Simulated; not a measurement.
# Cu_i (6-fold void) in CuRhO2 (R-3m), charge −1, part 2 of 3

Aim: the structure, spin and electronic states of Cu_i (6-fold void) in CuRhO2 (R-3m) with charge −1. The model is a cell of 24 host atoms with 1 Cu put in.

Plane-wave PAW DFT, PBEsol; relaxation and single points of a defect supercell at fixed charge in a uniform background.

So far: The starting structure; Geometry, PBEsol.

## Step 3: Levels and charges at this geometry

Level of this step: plane-wave PAW DFT, PBEsol; single point of a charged defect supercell on the structure relaxed with PBEsol; PAW set soft_1.

The relaxed structure is kept and the sampling changed to a 2×2×2 shifted mesh. This run also reports how far each state near the gap is spread.

The sampling is now a 2×2×2 shifted mesh.

File qm1.point/input.yaml:

```yaml
crystal:
  checkpoint: "../qm1.relax.run"
  host: checkpoint
total_charge: -1
basis:
  ecutwfc: 420
  xc_grid: 2
hamiltonian:
  xc: pbesol
  pseudopotentials: { kind: paw, paw: { folder: soft_1 }, xc_functional: pbe }
kpoints:
  mp_grid: { grid: [2, 2, 2], shift: [0.5, 0.5, 0.5] }
scf:
  occupations: { method: fermi_dirac, width: 0.01 }
  max_iter: 100
output:
  forces: true
  eigenvalues: true
  charged_corrections:
    epsilon: [12.56, 12.56, 11.17]
    static_epsilon: [14.32, 14.32, 11.77]
    defect_position: [0.860123, 0.573415, 0.839261]
  eigenstates: { localisation: true }
  populations: true
  band_densities: [{ bands: [v1, v1] }, { bands: [c1, c1] }]
  write_density: true
  write_potential: true
  volumetric_format: npy
checkpoint:
  read: "../qm1.relax.run"
  write: "../qm1.point.run"
  compress: false
  write_wavefunctions: false
  write_every: 100000
```

Command:

```console
> dft run input.yaml --threads 8 --pin off --max-ram 15073MiB --backend cpu --events-out ev --progress --plain --runs-dir out
```

Numbers of over 12 decimals in the logs are rounded to 6 here.

The program printed:

```text
[...]
crystal.checkpoint: the structure is that of <dir>, a `relax` run, at its step 26: its result, under pbesol at a charge of -1 e; 25 atoms read, 0 with a starting moment; crystal.structure_sha256 for this input is
[...]
Crystal: 25 atoms, lattice volume = 276.439 Å³
Basis set: ecut = 420 eV, 5395 PW (Γ), exchange–correlation on 90×128×80 points (8 copies of the dense FFT grid, shifted against one another)
Bands: 185, of which v1, the nominal top of the filled ones, is band 154 counted from 1 (153 counted from 0)
Symmetry: 1 space group operations
[...]
k-points: 4 of 8 (time reversal used)
[...]
SCF iter  14: F=-90851.962987 eV  HF=-90851.962987 eV  |F-HF|=2.44e-8  |Δ(HF+E_count)|=   3.04e-8  Δρ=4.68e-6  dr2=5.38e-8  ethr=3.25e-11  ⟨swp⟩=7.5  Hψ=4009  notcnv=0
SCF 1 converged in 14 iterations: F = -90851.962987 eV  dr2 = 5.38e-8
[...]
SCF converged after 14 iterations
Free energy (F): -90851.962987 eV
[...]
Internal energy: -90851.962837 eV  (E = F + TS)
E sigma→0 (E₀):  -90851.962912 eV
Entropy (-TS):   -0.000150 eV (-0.006 meV/atom)
Fermi energy:    14.402457 eV
[...]
--- Forces (eV/Å), atoms counted from 1 ---
  atom   1  Cu    -0.02217830     0.00997416     0.02713423
  atom   2  Rh    -0.00673264     0.09243713    -0.01061359
  [... 2 atoms left out ...]
  atom   5  Cu     0.01710894    -0.09890683     0.03770607
  atom   6  Rh    -0.03475420    -0.01558502    -0.08990581
  atom   7  O     -0.05033332    -0.09541928     0.02936605
  [... 1 atom left out ...]
  atom   9  Cu     0.03249866     0.00478364    -0.00843289
  [... 1 atom left out ...]
  atom  11  O     -0.00500599    -0.01983651     0.01715504
  [... 6 atoms left out ...]
  atom  18  Rh    -0.06775577    -0.15909013     0.03263971
  [... 2 atoms left out ...]
  atom  21  Cu    -0.04109376     0.19140897     0.00274216
  atom  22  Rh     0.05072086     0.05731211    -0.13353153
  atom  23  O     -0.01620417    -0.01247566     0.09222075
  [... 1 atom left out ...]
  atom  25  Cu     0.00931258     0.02927877    -0.12416311
  max |Σ_I F_I| component: 2.85e-5 eV/Å
[...]
F Makov-Payne    = n/a  (the rows are of the electrons' constant alone; dft place-levels tells what screens the charge)
[...]
--- Band table (eV) ---
[...]
[... further k-points left out ...]
--- Löwdin populations: 25 sites ---
  site symbol       q [e]
     0     Cu     18.4552
     1     Rh     16.0887
  [... 2 atoms left out ...]
     4     Cu     18.4552
     5     Rh     16.0747
     6      O      6.7800
  [... 1 atom left out ...]
     8     Cu     18.4578
  [... 1 atom left out ...]
    10      O      6.7090
  [... 6 atoms left out ...]
    17     Rh     16.3198
  [... 2 atoms left out ...]
    20     Cu     18.4395
    21     Rh     16.0791
    22      O      6.7175
  [... 1 atom left out ...]
    24     Cu     18.6438
  spilling = 0.004414 (of n_electrons = 308.000000)
--- Band densities, each state counted as filled ---
  window                                       electrons  max residual (eV)  cut levels
  bands: [v1, v1]                               2.000000             3.1e-9           0
  bands: [c1, c1]                               2.000000             7.8e-5           0
```

It took 2.9 s on 8 threads of AMD EPYC 9B45 (Zen 5), shared host; peak memory 1.3 GiB; 20 s of CPU time.

Under PBEsol at a 2×2×2 shifted mesh the largest force component on this structure is 0.21 eV/Å, so it isn't at rest in these settings.

States next to the filling edge at the first k-point, on the run's own zero (eigenstates.tsv). The participation number counts the atoms that a state is spread over, of 25; bands count from 0.

```
spin  band  energy (eV)  occupation  participation  largest share on  share
both   148       13.170        2.00            8.8              Rh18   0.23
both   149       13.230        2.00            7.0              Rh18   0.33
both   150       13.330        2.00            9.1              Rh18   0.25
both   151       13.495        2.00            5.7              Rh18   0.38
both   152       13.595        2.00           10.5              Rh18   0.19
both   153       14.114        2.00            9.8              Rh18   0.26
both   154       14.602        0.00           17.6              Rh18   0.13
both   155       14.833        0.00           18.8              Rh18   0.09
both   156       15.039        0.00           14.6               Rh6   0.17
both   157       15.357        0.00           17.6              Rh22   0.13
both   158       15.406        0.00           14.2              Rh22   0.14
```

Under PBEsol at the first k-point of a 2×2×2 shifted mesh, the highest filled state is spread over 10 of 25 atoms, and the lowest empty one, 0.49 eV above it, is spread over 18 of 25 atoms.

Valence electrons by atom (Löwdin), nearest atoms first, with the excess over far atoms of the same element, which can also hold differences between inequivalent host sites (the log counts sites from 0):

```
atom  distance from the centre (Å)  electrons  excess
Cu25                          1.07     18.644   0.193
 Cu9                          1.97     18.458   0.007
 O11                          2.02      6.709   0.002
  O7                          2.10      6.780   0.073
 O23                          2.15      6.718   0.010
Cu21                          2.49     18.440  -0.011
 Cu5                          2.60     18.455   0.005
 Rh6                          2.62     16.075  -0.004
```

Smooth density of the highest filled band in the bc plane at fractional x = 0.860, through the centre, with atoms of O and Cu within 0.45 Å of it.

Ten steps, logarithmic in the rise over the least value, from '0' (0.00 Å⁻³) to '9' (0.31 Å⁻³), each cell a mean:
```
01221111223552111100000000
00011111123673111100000000
00000001112442111000000000
00000000112222211000000000
00000000124443211000000000
00121000135775311000110000
00243000126997410001331000
01244200013898300001342100
02443310112454311113333100
11343311222565413312334212
21111101221233113310112113
20000000111000001210000002
00000000000011000000000000
00000000001111110000000000
00111011112111111100000000
02221111222121111110000000
```
Columns run along b (9.2 Å), rows up along c (5.9 Å). Atoms in or near the plane, at fractional coordinates: O at (0.63, 0.32), O at (0.98, 0.32), Cu at (0.49, 0.92).

Smooth density of the lowest empty band in the bc plane at fractional x = 0.860, through the centre, with atoms of O and Cu within 0.45 Å of it.

Ten steps, logarithmic in the rise over the least value, from '0' (0.00 Å⁻³) to '9' (0.16 Å⁻³), each cell a mean:
```
22221222333453333321111222
11111122233564233322111111
11000111122342233221100111
00000001112222222211000000
00111000123432111100000000
01343100125775200001220000
02576200025997300013652000
02575310014898400014763100
12556742215775411014546522
41345643543675423313456525
63122322552342113321223236
53111111231111111111001024
22111111111222221110000011
11111222222333332211001111
11111222233444333211011121
12222222333444443221111222
```
Columns run along b (9.2 Å), rows up along c (5.9 Å). Atoms in or near the plane, at fractional coordinates: O at (0.63, 0.32), O at (0.98, 0.32), Cu at (0.49, 0.92).

Valence density in the bc plane at fractional x = 0.860, through the centre, with atoms of O and Cu within 0.45 Å of it. It is the smooth field of the valence electrons, not physical close to the nuclei.

Ten steps, logarithmic in the rise over the least value, from '0' (0 e/Å³) to '9' (13 e/Å³), each cell a mean:
```
34421000125897311344310001
12210000024898411122210000
01110000012576310111100000
01111000001233210012210000
01221000001221100012221000
12333100012222100123332100
13555321123454211124543210
24677532224676421235775321
33577644434677433335776433
64456445654455445644565446
75333334654333346653333346
65311113443211135553211235
43210001222100012332100013
32210000011100011222100012
44310000012221112343210012
45421000123553112455310012
```
Columns run along b (9.2 Å), rows up along c (5.9 Å). Atoms in or near the plane, at fractional coordinates: O at (0.63, 0.32), O at (0.98, 0.32), Cu at (0.49, 0.92).

## Step 4: Single point

The energy is taken again at a 2×2×2 shifted mesh, on the same structure.

qm1.s0/input.yaml, as its differences from qm1.point/input.yaml of step 3:

```diff
@@ -22,11 +22,5 @@
     defect_position: [0.860123, 0.573415, 0.839261]
-  eigenstates: { localisation: true }
-  populations: true
-  band_densities: [{ bands: [v1, v1] }, { bands: [c1, c1] }]
-  write_density: true
-  write_potential: true
-  volumetric_format: npy
+accuracy: low
 checkpoint:
-  read: "../qm1.relax.run"
-  write: "../qm1.point.run"
+  write: "../qm1.s0.run"
   compress: false
```

The program printed:

```text
[...]
Crystal: 25 atoms, lattice volume = 276.439 Å³
Basis set: ecut = 420 eV, 5395 PW (Γ), exchange–correlation on 90×128×80 points (8 copies of the dense FFT grid, shifted against one another)
Bands: 185, of which v1, the nominal top of the filled ones, is band 154 counted from 1 (153 counted from 0)
Symmetry: 1 space group operations
[...]
k-points: 4 of 8 (time reversal used)
[...]
SCF iter   1: F=—  HF=-90870.084641 eV  |F-HF|=—  |Δ(HF+E_count)|=         —  Δρ=1.66e-1  dr2=1.96e2  ethr=3.10e-3  ⟨swp⟩=5.0  Hψ=2276  notcnv=0  defer=22
[...]
SCF iter   8: F=—  HF=-90851.968610 eV  |F-HF|=—  |Δ(HF+E_count)|=   8.14e-3  Δρ=2.50e-3  dr2=3.10e-2  ethr=2.87e-5  ⟨swp⟩=2.2  Hψ=902  notcnv=0  defer=78
[...]
Entropy (-TS):   -0.000150 eV (-0.006 meV/atom)
Fermi energy:    14.402467 eV
[...]
--- Forces (eV/Å), atoms counted from 1 ---
  atom   1  Cu    -0.02223430     0.00992199     0.02711278
  atom   2  Rh    -0.00674884     0.09241428    -0.01059334
  [... 2 atoms left out ...]
  atom   5  Cu     0.01712821    -0.09893072     0.03767241
  atom   6  Rh    -0.03475041    -0.01558038    -0.08990867
  atom   7  O     -0.05033338    -0.09539043     0.02943594
  [... 1 atom left out ...]
  atom   9  Cu     0.03250810     0.00476288    -0.00839820
  [... 1 atom left out ...]
  atom  11  O     -0.00500793    -0.01983783     0.01714431
  [... 6 atoms left out ...]
  atom  18  Rh    -0.06775171    -0.15905607     0.03267418
  [... 2 atoms left out ...]
  atom  21  Cu    -0.04112755     0.19143349     0.00280059
  atom  22  Rh     0.05071266     0.05729856    -0.13354655
  atom  23  O     -0.01619688    -0.01247620     0.09227855
  [... 1 atom left out ...]
  atom  25  Cu     0.00937691     0.02933979    -0.12427564
  max |Σ_I F_I| component: 5.82e-5 eV/Å
[...]
--- Band table (eV) ---
[...]
[... further k-points left out ...]
[key lines of the parts left out:]
SCF converged after 15 iterations
Free energy (F): -90851.962987 eV
```

It took 2.9 s on 8 threads; peak memory 1.3 GiB.

Under PBEsol at a 2×2×2 shifted mesh the largest force component on this structure is 0.21 eV/Å, so it isn't at rest in these settings. Filled and empty levels lie 0.13 eV apart.

## Step 5: Single point

The energy is taken again at a 2×2×2 shifted mesh, on the same structure.

qm1.s1/input.yaml, as its differences from qm1.s0/input.yaml of step 4:

```diff
@@ -6,3 +6,3 @@
   ecutwfc: 420
-  xc_grid: 2
+  xc_grid: 3
 hamiltonian:
@@ -22,5 +22,4 @@
     defect_position: [0.860123, 0.573415, 0.839261]
-accuracy: low
 checkpoint:
-  write: "../qm1.s0.run"
+  write: "../qm1.s1.run"
   compress: false
```

The program printed:

```text
[...]
Crystal: 25 atoms, lattice volume = 276.439 Å³
Basis set: ecut = 420 eV, 5395 PW (Γ), exchange–correlation on 135×192×120 points (27 copies of the dense FFT grid, shifted against one another)
Bands: 185, of which v1, the nominal top of the filled ones, is band 154 counted from 1 (153 counted from 0)
Symmetry: 1 space group operations
[...]
k-points: 4 of 8 (time reversal used)
[...]
SCF iter   1: F=—  HF=-90870.084682 eV  |F-HF|=—  |Δ(HF+E_count)|=         —  Δρ=1.66e-1  dr2=1.96e2  ethr=3.10e-3  ⟨swp⟩=5.0  Hψ=2276  notcnv=0  defer=22
[...]
SCF iter  15: F=-90851.963017 eV  HF=-90851.963017 eV  |F-HF|=3.90e-8  |Δ(HF+E_count)|=   1.06e-7  Δρ=5.13e-6  dr2=6.00e-8  ethr=3.25e-11  ⟨swp⟩=9.0  Hψ=3225  notcnv=0
SCF 1 converged in 15 iterations: F = -90851.963017 eV  dr2 = 6.00e-8
[...]
SCF converged after 15 iterations
Free energy (F): -90851.963017 eV
[...]
Internal energy: -90851.962867 eV  (E = F + TS)
E sigma→0 (E₀):  -90851.962942 eV
Entropy (-TS):   -0.000150 eV (-0.006 meV/atom)
Fermi energy:    14.402466 eV
[...]
--- Forces (eV/Å), atoms counted from 1 ---
  atom   1  Cu    -0.02223444     0.00992164     0.02711487
  atom   2  Rh    -0.00674904     0.09241488    -0.01059252
  [... 2 atoms left out ...]
  atom   5  Cu     0.01712822    -0.09893078     0.03767331
  atom   6  Rh    -0.03475037    -0.01558085    -0.08990848
  atom   7  O     -0.05033435    -0.09538938     0.02943462
  [... 1 atom left out ...]
  atom   9  Cu     0.03250833     0.00476310    -0.00839561
  [... 1 atom left out ...]
  atom  11  O     -0.00500758    -0.01983763     0.01714039
  [... 6 atoms left out ...]
  atom  18  Rh    -0.06775129    -0.15905484     0.03267489
  [... 2 atoms left out ...]
  atom  21  Cu    -0.04112727     0.19143362     0.00279981
  atom  22  Rh     0.05071321     0.05729894    -0.13354656
  atom  23  O     -0.01619688    -0.01247511     0.09227654
  [... 1 atom left out ...]
  atom  25  Cu     0.00937675     0.02933938    -0.12427612
  max |Σ_I F_I| component: 4.95e-5 eV/Å
[...]
--- Band table (eV) ---
[...]
[... further k-points left out ...]
```

Elapsed: 3.5 s, on 8 threads; peak memory 1.4 GiB; 21 s of CPU time.

Under PBEsol at a 2×2×2 shifted mesh the largest force component on this structure is 0.21 eV/Å, so it isn't at rest in these settings. Filled and empty levels lie 0.13 eV apart.

## Step 6: Single point on the relaxed structure

The energy is taken again at a 2×2×2 shifted mesh, on the same structure.

qm1.s4/input.yaml, as its differences from qm1.s1/input.yaml of step 5:

```diff
@@ -6,3 +6,3 @@
   ecutwfc: 420
-  xc_grid: 3
+  xc_grid: 2
 hamiltonian:
@@ -15,2 +15,3 @@
   max_iter: 100
+  convergence: { dr2_threshold: 0.01 }
 output:
@@ -23,3 +24,3 @@
 checkpoint:
-  write: "../qm1.s1.run"
+  write: "../qm1.s4.run"
   compress: false
```

The program printed:

```text
[...]
Warning: scf.convergence.dr2_threshold = 1e-2 eV is looser than this run's default, which is 1e-7 eV or tighter. The error in the forces grows as the threshold's square root, so leave the key out unless less accurate forces are enough
[...]
Crystal: 25 atoms, lattice volume = 276.439 Å³
Basis set: ecut = 420 eV, 5395 PW (Γ), exchange–correlation on 90×128×80 points (8 copies of the dense FFT grid, shifted against one another)
Bands: 185, of which v1, the nominal top of the filled ones, is band 154 counted from 1 (153 counted from 0)
Symmetry: 1 space group operations
[...]
k-points: 4 of 8 (time reversal used)
[...]
SCF iter   1: F=—  HF=-90870.084594 eV  |F-HF|=—  |Δ(HF+E_count)|=         —  Δρ=1.66e-1  dr2=1.96e2  ethr=3.10e-3  ⟨swp⟩=5.0  Hψ=2276  notcnv=0  defer=22
[...]
Entropy (-TS):   -0.000147 eV (-0.006 meV/atom)
Fermi energy:    14.403736 eV
[...]
--- Forces (eV/Å), atoms counted from 1 ---
  atom   1  Cu    -0.02433440     0.00475114     0.02553172
  atom   2  Rh    -0.01616238     0.08220498    -0.00859170
  [... 2 atoms left out ...]
  atom   5  Cu     0.00365569    -0.11041175     0.02663515
  atom   6  Rh    -0.03393788    -0.01416506    -0.08976395
  atom   7  O     -0.04007593    -0.06726012     0.02921156
  [... 1 atom left out ...]
  atom   9  Cu     0.04595267     0.00747322     0.00156532
  [... 1 atom left out ...]
  atom  11  O     -0.01739558    -0.02610715     0.00243266
  [... 6 atoms left out ...]
  atom  18  Rh    -0.06555218    -0.15081032     0.03723242
  [... 2 atoms left out ...]
  atom  21  Cu    -0.02904043     0.20325871     0.01140835
  atom  22  Rh     0.06028847     0.05786048    -0.13153513
  atom  23  O     -0.03450396    -0.02644537     0.08479510
  [... 1 atom left out ...]
  atom  25  Cu     0.00718705     0.02775972    -0.12677132
  max |Σ_I F_I| component: 8.25e-3 eV/Å
[...]
--- Band table (eV) ---
[...]
[... further k-points left out ...]
[key lines of the parts left out:]
SCF converged after 9 iterations
Free energy (F): -90851.958539 eV
```

Wall time 2.7 s (8 threads); peak memory 1.3 GiB.

Under PBEsol at a 2×2×2 shifted mesh the largest force component on this structure is 0.22 eV/Å, so it isn't at rest in these settings. Filled and empty levels lie 0.13 eV apart.

(Continued in part 3 of 3.)

[Logs are printed without paths, hosts, clocks, repeated set-up lines and the standing remarks that a program may print on its own settings, such as how far it seeks lower states.]

[Hosts, paths, dates, database ids (printed as entryN), source tags and the programs' standing remarks are cut or masked in the printed files.]

[A defect's name tells the site on which it was built; relaxed atoms can leave that site.]

[For some hosts the program warned that the k-mesh of the response run may be too coarse for force constants and the static dielectric constant; such warnings are not shown here.]
